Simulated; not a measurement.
# CrCl3: which magnetic order is lowest, part 2 of 2

Aim: find out whether CrCl3 carries moments, and which collinear order costs least.

Plane-wave spin-polarised DFT; first run at PBEsol with U = 3.5 eV on Cr d; each input names its own settings.

So far, largest site moment (μB): step 2 (run 1 (ferro ++)) 2.82; step 3 (run 2 (antiferro +−)) 2.79.

## Step 4: Start 3: antiferro q=(0,1/2,1/2) +−+−

Level of this step: PBEsol with U = 3.5 eV on Cr d; plane-wave spin-polarised DFT, collinear, default PAW files, self-consistent single point.

Wavevectors q are in fractions of the reciprocal vectors of the first cell as typed.

The shells start from the occupation matrices of the lowest run so far, in the hope that the orders share one orbital state.

This order needs a doubled cell of 16 atoms.

Contents of input.yaml:

```yaml
crystal:
  lattice:
    - [5.9959697142, 0.0, 0.0]
    - [-5.9879078746, 10.3902146432, 0.0]
    - [-3.9460865187, 3.5616071385, 5.9990567184]
  atoms:
    - { symbol: Cr, position: [0.16669417, 0.916635525, 0.99999691], spin: 3.0 }
    - { symbol: Cr, position: [0.16669417, 0.416635525, 0.99999691], spin: -3.0 }
    - { symbol: Cr, position: [0.83330583, 0.083364475, 3.09e-06], spin: 3.0 }
    - { symbol: Cr, position: [0.83330583, 0.583364475, 3.09e-06], spin: -3.0 }
    - { symbol: Cl, position: [0.07390778, 0.82618058, 0.77754879] }
    - { symbol: Cl, position: [0.07390778, 0.32618058, 0.77754879] }
    - { symbol: Cl, position: [0.5703443, 0.351670235, 0.22233403] }
    - { symbol: Cl, position: [0.5703443, 0.851670235, 0.22233403] }
    - { symbol: Cl, position: [0.78631975, 0.005034905, 0.77657974] }
    - { symbol: Cl, position: [0.78631975, 0.505034905, 0.77657974] }
    - { symbol: Cl, position: [0.21368025, 0.994965095, 0.22342026] }
    - { symbol: Cl, position: [0.21368025, 0.494965095, 0.22342026] }
    - { symbol: Cl, position: [0.4296557, 0.648329765, 0.77766597] }
    - { symbol: Cl, position: [0.4296557, 0.148329765, 0.77766597] }
    - { symbol: Cl, position: [0.92609222, 0.17381942, 0.22245121] }
    - { symbol: Cl, position: [0.92609222, 0.67381942, 0.22245121] }
magnetization:
  spin_polarized: true
kpoints:
  mp_grid: { grid: [5, 3, 4] }
hamiltonian:
  xc: pbesol
  hubbard:
    occupation_matrices:
      a0_more:
        matrix:
          - [0.9877, 0.0003, 0.0007, -0.0003, 0.0005]
          - [0.0003, 0.6122, 0.0008, 0.2642, -0.0004]
          - [0.0007, 0.0008, 0.613, -0.0002, -0.2643]
          - [-0.0003, 0.2642, -0.0002, 0.8033, 0.0006]
          - [0.0005, -0.0004, -0.2643, 0.0006, 0.8028]
      a0_less:
        matrix:
          - [0.0662, -0.0001, -0.0002, 0.0001, -0.0002]
          - [-0.0001, 0.1815, -0.0002, -0.0781, 0.0002]
          - [-0.0002, -0.0002, 0.1814, 0.0, 0.0782]
          - [0.0001, -0.0781, 0.0, 0.1283, -0.0002]
          - [-0.0002, 0.0002, 0.0782, -0.0002, 0.1285]
      a1_more:
        matrix:
          - [0.9877, 0.0003, 0.0007, -0.0003, 0.0005]
          - [0.0003, 0.6122, 0.0008, 0.2642, -0.0004]
          - [0.0007, 0.0008, 0.613, -0.0002, -0.2643]
          - [-0.0003, 0.2642, -0.0002, 0.8033, 0.0006]
          - [0.0005, -0.0004, -0.2643, 0.0006, 0.8028]
      a1_less:
        matrix:
          - [0.0662, -0.0001, -0.0002, 0.0001, -0.0002]
          - [-0.0001, 0.1815, -0.0002, -0.0781, 0.0002]
          - [-0.0002, -0.0002, 0.1814, 0.0, 0.0782]
          - [0.0001, -0.0781, 0.0, 0.1283, -0.0002]
          - [-0.0002, 0.0002, 0.0782, -0.0002, 0.1285]
    sites:
      - { site: 0, l: d, u_eff: 3.5, starting_ns: [{ spin: up, occupation_matrix: a0_more }, { spin: down, occupation_matrix: a0_less }] }
      - { site: 1, l: d, u_eff: 3.5, starting_ns: [{ spin: up, occupation_matrix: a0_less }, { spin: down, occupation_matrix: a0_more }] }
      - { site: 2, l: d, u_eff: 3.5, starting_ns: [{ spin: up, occupation_matrix: a1_more }, { spin: down, occupation_matrix: a1_less }] }
      - { site: 3, l: d, u_eff: 3.5, starting_ns: [{ spin: up, occupation_matrix: a1_less }, { spin: down, occupation_matrix: a1_more }] }
    projectors: ortho-atomic
scf:
  occupations: { method: fermi_dirac, width: 0.05 }
  lower_state_search: "off"
checkpoint:
  write: ground.run
  compress: false
  write_wavefunctions: false
  write_every: 100000
```

The run is started by

```bash
$ dft run input.yaml --threads 8 --pin off --max-ram 15360MiB --backend cpu --events-out ev --progress --plain --runs-dir out
```

Numbers of over 12 decimals in the logs are rounded to 6 here.

Output:

```text
[...]
Crystal: 16 atoms, lattice volume = 373.738 Å³
Basis set: ecut = 420 eV, 7295 PW (Γ)
Bands: 92, of which v1, the nominal top of the filled ones, is band 70 counted from 1 (69 counted from 0)
Symmetry: 2 space group operations
[...]
k-points: 31 of 60
[...]
Starting moments: Σ|m| = 12 μB on 4 of 16 sites
[...]
Free energy (F): -26136.088126 eV
[...]
Internal energy: -26136.088126 eV  (E = F + TS)
E sigma→0 (E₀):  -26136.088126 eV
Fermi energy:    3.962553 eV
[...]
--- Specified on-site occupations, and those of the state reported ---
  electrons in the specified blocks: 18.0196 specified, 18.0177 found
[...]
Occupation matrices written to <dir>
[key lines of the parts left out:]
SCF converged after 16 iterations
Magnetization: 0.0000 μB (70.0000 up, 70.0000 down)
```

Run time: 38 s. Hardware: 8 threads of Arm Neoverse V1, shared host; peak memory 3 GiB.

Site moment by atom:

| atom | site moment (μB) |
| --- | --- |
| Cr1 | 2.81 |
| Cr2 | -2.81 |
| Cr3 | 2.81 |
| Cr4 | -2.81 |
| Cl5 | 0.00 |
| Cl6 | 0.00 |
| Cl7 | 0.06 |
| Cl8 | -0.06 |
| Cl9 | -0.06 |
| Cl10 | 0.06 |
| Cl11 | -0.06 |
| Cl12 | 0.06 |
| Cl13 | 0.06 |
| Cl14 | -0.06 |
| Cl15 | 0.00 |
| Cl16 | 0.00 |

The run ends antiferromagnetic, with moments up to 2.81 μB, 2.36 meV an atom above the first run in free energy.

## Step 5: Run 4 (antiferro q=(1/2,1/2,0) +−−+)

The density is converged from the given moments; the state reached depends on that start.

The shells start from the occupation matrices of the lowest run so far, in the hope that the orders share one orbital state.

The cell is doubled to 16 atoms to hold this order.

This run holds the same structure in another cell (a 5.996 → 11.992 Å, b 11.992 → 6.000 Å, c 8.015 → 6.290 Å, α 50.9 → 107.5°, β 119.5 → 98.7°, γ 120.0 → 60.0°).

Contents of input.yaml:

```yaml
crystal:
  lattice:
    - [11.9919394284, 0.0, 0.0]
    - [3.0020157769, 5.1951073216, 0.0]
    - [-0.9521325814, -1.6335001831, 5.9990567184]
  atoms:
    - { symbol: Cr, position: [0.666713105, 0.83326796, 0.99999691], spin: 3.0 }
    - { symbol: Cr, position: [0.166713105, 0.83326796, 0.99999691], spin: -3.0 }
    - { symbol: Cr, position: [0.333286895, 0.16673204, 3.09e-06], spin: -3.0 }
    - { symbol: Cr, position: [0.833286895, 0.16673204, 3.09e-06], spin: 3.0 }
    - { symbol: Cl, position: [0.821998915, 0.42990995, 0.77754879] }
    - { symbol: Cl, position: [0.321998915, 0.42990995, 0.77754879] }
    - { symbol: Cl, position: [0.8223349, 0.9256745, 0.22233403] }
    - { symbol: Cl, position: [0.3223349, 0.9256745, 0.22233403] }
    - { symbol: Cl, position: [0.9998351, 0.78664955, 0.77657974] }
    - { symbol: Cl, position: [0.4998351, 0.78664955, 0.77657974] }
    - { symbol: Cl, position: [0.0001649, 0.21335045, 0.22342026] }
    - { symbol: Cl, position: [0.5001649, 0.21335045, 0.22342026] }
    - { symbol: Cl, position: [0.1776651, 0.0743255, 0.77766597] }
    - { symbol: Cl, position: [0.6776651, 0.0743255, 0.77766597] }
    - { symbol: Cl, position: [0.178001085, 0.57009005, 0.22245121] }
    - { symbol: Cl, position: [0.678001085, 0.57009005, 0.22245121] }
magnetization:
  spin_polarized: true
kpoints:
  mp_grid: { grid: [3, 6, 4] }
hamiltonian:
  xc: pbesol
  hubbard:
    occupation_matrices:
      a0_more:
        matrix:
          - [0.9877, 0.0003, 0.0007, -0.0003, 0.0005]
          - [0.0003, 0.6122, 0.0008, 0.2642, -0.0004]
          - [0.0007, 0.0008, 0.613, -0.0002, -0.2643]
          - [-0.0003, 0.2642, -0.0002, 0.8033, 0.0006]
          - [0.0005, -0.0004, -0.2643, 0.0006, 0.8028]
      a0_less:
        matrix:
          - [0.0662, -0.0001, -0.0002, 0.0001, -0.0002]
          - [-0.0001, 0.1815, -0.0002, -0.0781, 0.0002]
          - [-0.0002, -0.0002, 0.1814, 0.0, 0.0782]
          - [0.0001, -0.0781, 0.0, 0.1283, -0.0002]
          - [-0.0002, 0.0002, 0.0782, -0.0002, 0.1285]
      a1_more:
        matrix:
          - [0.9877, 0.0003, 0.0007, -0.0003, 0.0005]
          - [0.0003, 0.6122, 0.0008, 0.2642, -0.0004]
          - [0.0007, 0.0008, 0.613, -0.0002, -0.2643]
          - [-0.0003, 0.2642, -0.0002, 0.8033, 0.0006]
          - [0.0005, -0.0004, -0.2643, 0.0006, 0.8028]
      a1_less:
        matrix:
          - [0.0662, -0.0001, -0.0002, 0.0001, -0.0002]
          - [-0.0001, 0.1815, -0.0002, -0.0781, 0.0002]
          - [-0.0002, -0.0002, 0.1814, 0.0, 0.0782]
          - [0.0001, -0.0781, 0.0, 0.1283, -0.0002]
          - [-0.0002, 0.0002, 0.0782, -0.0002, 0.1285]
    sites:
      - { site: 0, l: d, u_eff: 3.5, starting_ns: [{ spin: up, occupation_matrix: a0_more }, { spin: down, occupation_matrix: a0_less }] }
      - { site: 1, l: d, u_eff: 3.5, starting_ns: [{ spin: up, occupation_matrix: a0_less }, { spin: down, occupation_matrix: a0_more }] }
      - { site: 2, l: d, u_eff: 3.5, starting_ns: [{ spin: up, occupation_matrix: a1_less }, { spin: down, occupation_matrix: a1_more }] }
      - { site: 3, l: d, u_eff: 3.5, starting_ns: [{ spin: up, occupation_matrix: a1_more }, { spin: down, occupation_matrix: a1_less }] }
    projectors: ortho-atomic
scf:
  occupations: { method: fermi_dirac, width: 0.05 }
  lower_state_search: "off"
checkpoint:
  write: ground.run
  compress: false
  write_wavefunctions: false
  write_every: 100000
```

Output:

```text
[...]
Crystal: 16 atoms, lattice volume = 373.738 Å³
Basis set: ecut = 420 eV, 7295 PW (Γ)
Bands: 92, of which v1, the nominal top of the filled ones, is band 70 counted from 1 (69 counted from 0)
Symmetry: 2 space group operations
[...]
k-points: 38 of 72
[...]
Starting moments: Σ|m| = 12 μB on 4 of 16 sites
[...]
Free energy (F): -26136.089009 eV
[...]
Internal energy: -26136.089009 eV  (E = F + TS)
E sigma→0 (E₀):  -26136.089009 eV
Fermi energy:    3.975687 eV
[...]
--- Specified on-site occupations, and those of the state reported ---
  electrons in the specified blocks: 18.0196 specified, 18.0180 found
[...]
Occupation matrices written to <dir>
[key lines of the parts left out:]
SCF converged after 15 iterations
Magnetization: 0.0000 μB (70.0000 up, 70.0000 down)
```

Wall time 42 s (8 threads); peak memory 3.2 GiB.

The run ends antiferromagnetic, with moments up to 2.81 μB, 2.30 meV an atom above the first run in free energy.

## Step 6: Run 5 (antiferro q=(0,1/2,0) +−−+)

To compare like with like, the orbital state of the lowest run so far is carried over.

The cell is doubled to 16 atoms to hold this order.

This run holds the same structure in another cell (a 11.992 → 5.996 Å, b 6.000 → 11.992 Å, α 107.5 → 98.6°, γ 60.0 → 120.0°).

input.yaml, the sections that differ from step 5:

```yaml
crystal:
  lattice:
    - [5.9959697142, 0.0, 0.0]
    - [-5.9879078746, 10.3902146432, 0.0]
    - [-0.9521325814, -1.6335001831, 5.9990567184]
  atoms:
    - { symbol: Cr, position: [0.16669417, 0.41663398, 0.99999691], spin: 3.0 }
    - { symbol: Cr, position: [0.16669417, 0.91663398, 0.99999691], spin: -3.0 }
    - { symbol: Cr, position: [0.83330583, 0.08336602, 3.09e-06], spin: -3.0 }
    - { symbol: Cr, position: [0.83330583, 0.58336602, 3.09e-06], spin: 3.0 }
    - { symbol: Cl, position: [0.07390778, 0.214954975, 0.77754879] }
    - { symbol: Cl, position: [0.07390778, 0.714954975, 0.77754879] }
    - { symbol: Cl, position: [0.5703443, 0.46283725, 0.22233403] }
    - { symbol: Cl, position: [0.5703443, 0.96283725, 0.22233403] }
    - { symbol: Cl, position: [0.78631975, 0.393324775, 0.77657974] }
    - { symbol: Cl, position: [0.78631975, 0.893324775, 0.77657974] }
    - { symbol: Cl, position: [0.21368025, 0.106675225, 0.22342026] }
    - { symbol: Cl, position: [0.21368025, 0.606675225, 0.22342026] }
    - { symbol: Cl, position: [0.4296557, 0.03716275, 0.77766597] }
    - { symbol: Cl, position: [0.4296557, 0.53716275, 0.77766597] }
    - { symbol: Cl, position: [0.92609222, 0.285045025, 0.22245121] }
    - { symbol: Cl, position: [0.92609222, 0.785045025, 0.22245121] }
kpoints:
  mp_grid: { grid: [6, 3, 4] }
# magnetization, hamiltonian, scf, checkpoint: as in step 5
```

Output:

```text
[...]
Crystal: 16 atoms, lattice volume = 373.738 Å³
Basis set: ecut = 420 eV, 7291 PW (Γ)
Bands: 92, of which v1, the nominal top of the filled ones, is band 70 counted from 1 (69 counted from 0)
Symmetry: 2 space group operations
[...]
k-points: 38 of 72
[...]
Starting moments: Σ|m| = 12 μB on 4 of 16 sites
[...]
Free energy (F): -26136.088434 eV
[...]
Internal energy: -26136.088434 eV  (E = F + TS)
E sigma→0 (E₀):  -26136.088434 eV
Fermi energy:    3.967206 eV
[...]
--- Specified on-site occupations, and those of the state reported ---
  electrons in the specified blocks: 18.0196 specified, 18.0179 found
[...]
Occupation matrices written to <dir>
[key lines of the parts left out:]
SCF converged after 16 iterations
Magnetization: 0.0000 μB (70.0000 up, 70.0000 down)
```

Wall time 48 s (8 threads); peak memory 3.3 GiB; 6.3 min of CPU time.

The run ends antiferromagnetic, with moments up to 2.81 μB, 2.34 meV an atom above the first run in free energy.

## Step 7: Order 6, typed as antiferro q=(0,0,1/2) +−+−

The shells start from the occupation matrices of the lowest run so far, in the hope that the orders share one orbital state.

The cell is doubled to 16 atoms to hold this order.

This run holds the same structure in another cell (b 11.992 → 5.996 Å, c 6.290 → 12.580 Å).

Contents of input.yaml:

```yaml
crystal:
  lattice:
    - [5.9959697142, 0.0, 0.0]
    - [-2.9939539373, 5.1951073216, 0.0]
    - [-1.9042651628, -3.2670003662, 11.9981134368]
  atoms:
    - { symbol: Cr, position: [0.16669417, 0.83326796, 0.499998455], spin: 3.0 }
    - { symbol: Cr, position: [0.16669417, 0.83326796, 0.999998455], spin: -3.0 }
    - { symbol: Cr, position: [0.83330583, 0.16673204, 1.545e-06], spin: 3.0 }
    - { symbol: Cr, position: [0.83330583, 0.16673204, 0.500001545], spin: -3.0 }
    - { symbol: Cl, position: [0.07390778, 0.42990995, 0.388774395] }
    - { symbol: Cl, position: [0.07390778, 0.42990995, 0.888774395] }
    - { symbol: Cl, position: [0.5703443, 0.9256745, 0.111167015] }
    - { symbol: Cl, position: [0.5703443, 0.9256745, 0.611167015] }
    - { symbol: Cl, position: [0.78631975, 0.78664955, 0.38828987] }
    - { symbol: Cl, position: [0.78631975, 0.78664955, 0.88828987] }
    - { symbol: Cl, position: [0.21368025, 0.21335045, 0.11171013] }
    - { symbol: Cl, position: [0.21368025, 0.21335045, 0.61171013] }
    - { symbol: Cl, position: [0.4296557, 0.0743255, 0.388832985] }
    - { symbol: Cl, position: [0.4296557, 0.0743255, 0.888832985] }
    - { symbol: Cl, position: [0.92609222, 0.57009005, 0.111225605] }
    - { symbol: Cl, position: [0.92609222, 0.57009005, 0.611225605] }
magnetization:
  spin_polarized: true
kpoints:
  mp_grid: { grid: [6, 6, 2] }
hamiltonian:
  xc: pbesol
  hubbard:
    occupation_matrices:
      a0_more:
        matrix:
          - [0.9877, 0.0003, 0.0007, -0.0003, 0.0005]
          - [0.0003, 0.6122, 0.0008, 0.2642, -0.0004]
          - [0.0007, 0.0008, 0.613, -0.0002, -0.2643]
          - [-0.0003, 0.2642, -0.0002, 0.8033, 0.0006]
          - [0.0005, -0.0004, -0.2643, 0.0006, 0.8028]
      a0_less:
        matrix:
          - [0.0662, -0.0001, -0.0002, 0.0001, -0.0002]
          - [-0.0001, 0.1815, -0.0002, -0.0781, 0.0002]
          - [-0.0002, -0.0002, 0.1814, 0.0, 0.0782]
          - [0.0001, -0.0781, 0.0, 0.1283, -0.0002]
          - [-0.0002, 0.0002, 0.0782, -0.0002, 0.1285]
      a1_more:
        matrix:
          - [0.9877, 0.0003, 0.0007, -0.0003, 0.0005]
          - [0.0003, 0.6122, 0.0008, 0.2642, -0.0004]
          - [0.0007, 0.0008, 0.613, -0.0002, -0.2643]
          - [-0.0003, 0.2642, -0.0002, 0.8033, 0.0006]
          - [0.0005, -0.0004, -0.2643, 0.0006, 0.8028]
      a1_less:
        matrix:
          - [0.0662, -0.0001, -0.0002, 0.0001, -0.0002]
          - [-0.0001, 0.1815, -0.0002, -0.0781, 0.0002]
          - [-0.0002, -0.0002, 0.1814, 0.0, 0.0782]
          - [0.0001, -0.0781, 0.0, 0.1283, -0.0002]
          - [-0.0002, 0.0002, 0.0782, -0.0002, 0.1285]
    sites:
      - { site: 0, l: d, u_eff: 3.5, starting_ns: [{ spin: up, occupation_matrix: a0_more }, { spin: down, occupation_matrix: a0_less }] }
      - { site: 1, l: d, u_eff: 3.5, starting_ns: [{ spin: up, occupation_matrix: a0_less }, { spin: down, occupation_matrix: a0_more }] }
      - { site: 2, l: d, u_eff: 3.5, starting_ns: [{ spin: up, occupation_matrix: a1_more }, { spin: down, occupation_matrix: a1_less }] }
      - { site: 3, l: d, u_eff: 3.5, starting_ns: [{ spin: up, occupation_matrix: a1_less }, { spin: down, occupation_matrix: a1_more }] }
    projectors: ortho-atomic
scf:
  occupations: { method: fermi_dirac, width: 0.05 }
  lower_state_search: "off"
checkpoint:
  write: ground.run
  compress: false
  write_wavefunctions: false
  write_every: 100000
```

Output:

```text
[...]
Crystal: 16 atoms, lattice volume = 373.738 Å³
Basis set: ecut = 420 eV, 7265 PW (Γ)
Bands: 92, of which v1, the nominal top of the filled ones, is band 70 counted from 1 (69 counted from 0)
Symmetry: 2 space group operations
[...]
k-points: 40 of 72
[...]
Starting moments: Σ|m| = 12 μB on 4 of 16 sites
[...]
Free energy (F): -26136.033717 eV
[...]
Internal energy: -26136.033717 eV  (E = F + TS)
E sigma→0 (E₀):  -26136.033717 eV
Fermi energy:    3.970161 eV
[...]
--- Specified on-site occupations, and those of the state reported ---
  electrons in the specified blocks: 18.0196 specified, 18.0211 found
[...]
Occupation matrices written to <dir>
[key lines of the parts left out:]
SCF converged after 16 iterations
Magnetization: 0.0000 μB (70.0000 up, 70.0000 down)
```

Wall time 24 s (8 threads); peak memory 3.2 GiB.

The run ends antiferromagnetic, with moments up to 2.79 μB, 5.76 meV an atom above the first run in free energy.

## Step 8: Energies of the orders

Lowest of the starts tried; no proof of the ground state. Ranking, by row:

| typed order | final state | order kept | energy over the lowest (meV an atom) | energy (meV a magnetic atom) | largest moment (μB) | net moment (μB a cell) | atoms |
| --- | --- | --- | --- | --- | --- | --- | --- |
| ferro ++ | ferromagnetic | yes | 0 | 0 | 2.821 | 6 | 8 |
| antiferro q=(1/2,1/2,0) +--+ | antiferromagnetic | yes | 2.301 | 9.202 | 2.808 | 0 | 16 |
| antiferro q=(0,1/2,0) +--+ | antiferromagnetic | yes | 2.337 | 9.346 | 2.808 | 0 | 16 |
| antiferro q=(0,1/2,1/2) +-+- | antiferromagnetic | yes | 2.356 | 9.423 | 2.807 | 0 | 16 |
| antiferro +- | antiferromagnetic | yes | 5.746 | 22.98 | 2.788 | 0 | 8 |
| antiferro q=(0,0,1/2) +-+- | antiferromagnetic | yes | 5.756 | 23.02 | 2.788 | 0 | 16 |

## Step 9: Check by the couplings

Couplings from a run on the lowest state (constrained moments), the nearest shells, then any above a tenth of the largest J:

| pair | distance (Å) | mean J (meV) | range within the shell (meV) |
| --- | --- | --- | --- |
| Cr–Cr | 3.46 | 4.51 | 0.046 |
| Cr–Cr | 6.00 | 0.205 | 0.0070 |
| Cr–Cr | 6.29 | 0.0321 | 0 |
| Cr–Cr | 6.34 | 0.0266 | 0 |
| Cr–Cr | 6.92 | -0.0551 | 0 |
| Cr–Cr | 7.18 | -0.0324 | 0 |
| Cr–Cr | 7.27 | -0.0254 | 0 |
| Cr–Cr | 7.93 | 0.0183 | 0 |

With E = −Σ J e·e over ordered pairs, summed pair by pair out to 11.76 Å, the orders cost (meV a magnetic atom):

| typed order | self-consistent | from the couplings |
| --- | --- | --- |
| ferro ++ | 0.0 | 0.0 |
| antiferro q=(1/2,1/2,0) +--+ | 9.2 | 10.2 |
| antiferro q=(0,1/2,0) +--+ | 9.3 | 10.4 |
| antiferro q=(0,1/2,1/2) +-+- | 9.4 | 10.4 |
| antiferro +- | 23.0 | 26.8 |
| antiferro q=(0,0,1/2) +-+- | 23.0 | 26.8 |

## Step 10: Outcome

```json
{
  "lowest state found": "ferromagnetic (typed ferro ++)",
  "largest site moment in that state": "2.82 μB",
  "net moment a cell in that state": "6 μB",
  "next state": "antiferromagnetic, 9.20 meV a magnetic atom higher"
}
```

What this shows: Of the runs that finished, the ferromagnetic state from the start «ferro ++» lies lowest, with moments up to 2.82 μB, 9.2 meV a magnetic atom below the next, an antiferromagnetic state. The moments on Cr change by no more than 2 % between the orders, so they keep their size. The couplings rank the orders as the self-consistent runs do; the largest miss is 3.81 meV, on an order at 23.0 meV.

What this leaves open: The k meshes of the cells are not all equivalent, which blurs small differences. Only 6 distinct collinear end states were compared; further patterns, canted and longer-period orders are not in the ranking. The cell is a computed entry of a database, at its computed volume; whether it is the phase that this substance takes at low temperature was not checked, so the results belong to this structure alone.

[Logs and program files are shortened in this print: banners, set-up blocks, solver, clock and traceback lines can be left out without a mark of their own.]

[Logs are printed without paths, hosts, clocks, repeated set-up lines and the standing remarks that a program may print on its own settings, such as how far it seeks lower states.]

[Hosts, paths, dates, database ids (printed as entryN), source tags and the programs' standing remarks are cut or masked in the printed files.]

[Where a cell is said to come from a database of computed structures, the database is the Materials Project.]
